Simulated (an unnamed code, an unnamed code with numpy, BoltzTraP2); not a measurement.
# AgI (Iodargyrite): |S| of holes against n = N_ionised, fitted and tested on a withheld row

The database entry behind the starting cell is an old determination (1935), so it need not match the best structure at ambient conditions.

System: AgI (Iodargyrite), 2 Ag and 2 I in the cell, space group P6_3mc. Cell as run: a = 4.590, b = 4.590, c = 7.520 Å, angles 90.0, 90.0, 120.0°, 4 atoms. From the study “AgI (Iodargyrite): polar coupling, polarons and model mobilities”.

Method: DFT PBE, scalar-relativistic, plane waves, PAW (unnamed code). Settings shared by all rows: cutoff 420 eV. The relaxation-time mobilities include in-scattering, computed again from the inputs after a first pass without it. The continuum model cannot tell whether a carrier traps itself on a few atoms, as holes do in many halides and oxides. Two models stand side by side: the polaron model dresses the carrier and counts polar modes alone, while the relaxation-time model keeps the bare mass and adds acoustic and impurity scattering, so their mobilities need not agree. Hellwarth's formula also reads low where kT is well under the phonon energy, by about 3kT/2ħω. These are closed-form models on parabolic, isotropic bands, good for trends.

Parabolic valleys; elastic rates added, polar scattering with in-scattering (Rode's ladder).

Computed values, one withheld:

| n = N_ionised (cm⁻³) | \|S\| of holes (μV/K) |
| --- | --- |
| 1.000e15 | 1159 |
| 1.000e16 | ? |
| 1.000e17 | 768 |
| 1.000e18 | 581 |
| 1.000e19 | 389 |
| 1.000e20 | 188 |

**Question.** What |S| of holes should the row at n = N_ionised = 1.000e16 cm⁻³ hold? Fit a suitable law to the other rows.

**Law.** For a non-degenerate semiconductor the Seebeck coefficient moves by (k/e) ln 10 = 198 μV/K for each decade of carriers, a straight line in log10 n. Only rows with |S| over 200 μV/K (a picked bound, near the onset of degeneracy) and past any maximum of |S| are used. In symbols, S = c0 + c1 log10 n, with |S| of holes in μV/K.

**Fit.** Least squares on 4 rows: the means are 17.25 for log10 n and 724.25 for the value; the sums about the means are Sxx = 8.75 and Sxy = -1683.25. So c1 = Sxy/Sxx = -192.37 and c0 = 724.25 − c1 × 17.25 = 4042.66.

| n = N_ionised (cm⁻³) | log10 n | computed | fit | computed − fit |
| --- | --- | --- | --- | --- |
| 1.000e15 | 15 | 1159 | 1157.1 | 1.9 |
| 1.000e17 | 17 | 768 | 772.4 | -4.4 |
| 1.000e18 | 18 | 581 | 580.0 | 1.0 |
| 1.000e19 | 19 | 389 | 387.6 | 1.4 |

The slope is -192 μV/K a decade, 97 % of the non-degenerate 198.

**Prediction.** At n = N_ionised = 1.000e16 cm⁻³, log10 n = 16, so the law predicts 964.7 μV/K. The computed value is 962 μV/K, 2.7 below the prediction (0.3 % of it). The row lies between fitted rows, so this is an interpolation. The miss is about equal to the rms residual of the fit, 2.5.

Measured cost of this study's runs, whether or not they are used above (AgI, 4 atoms), all on 2 threads of AMD EPYC 9R45 (Zen 5), shared host:

| program | run | level | k-mesh | cutoff | dense mesh | runs | wall time |
| --- | --- | --- | --- | --- | --- | --- | --- |
| unnamed code | SCF | PBE | 6×6×4 | 420 eV | – | 1 | 1.5 s |
| unnamed code | relaxation of atoms | PBE | 9×9×4 | 420 eV | – | 1 | 12 s |
| unnamed code | SCF | PBE | 9×9×4 | 420 eV | – | 1 | 6.1 s |
| unnamed code | SCF, dense-mesh levels and bands, from a saved state | PBE | 9×9×4 | 420 eV | 18×18×8 | 1 | 18 s |
| unnamed code | SCF and states at listed k-points, from a saved state | PBE | 9×9×4 | 420 eV | – | 1 | 10 s |
| BoltzTraP2 | BoltzTraP2 interpolation and integration | PBE | – | – | 18×18×8 | 1 | 2.8 s |
| unnamed code | relaxation of atoms and states at listed k-points | PBE | 6×6×4 | 420 eV | – | 6 | 3.5 to 9.5 s each |
| unnamed code | DFPT phonons | PBE | 9×9×4 | 420 eV | – | 1 | 1.8 min |
| unnamed code | SCF | PBE, spin-orbit | 9×9×4 | 420 eV | – | 1 | 21 s |
| unnamed code | SCF, dense-mesh levels and bands, from a saved state | PBE, spin-orbit | 9×9×4 | 420 eV | 12×12×8 | 1 | 82 s |
| unnamed code | SCF and states at listed k-points, from a saved state | PBE, spin-orbit | 9×9×4 | 420 eV | – | 1 | 65 s |
| BoltzTraP2 | BoltzTraP2 interpolation and integration | PBE, spin-orbit | – | – | 12×12×8 | 1 | 2.1 s |

[Hosts, paths, dates, database ids (printed as entryN), source tags and the programs' standing remarks are cut or masked in the printed files.]
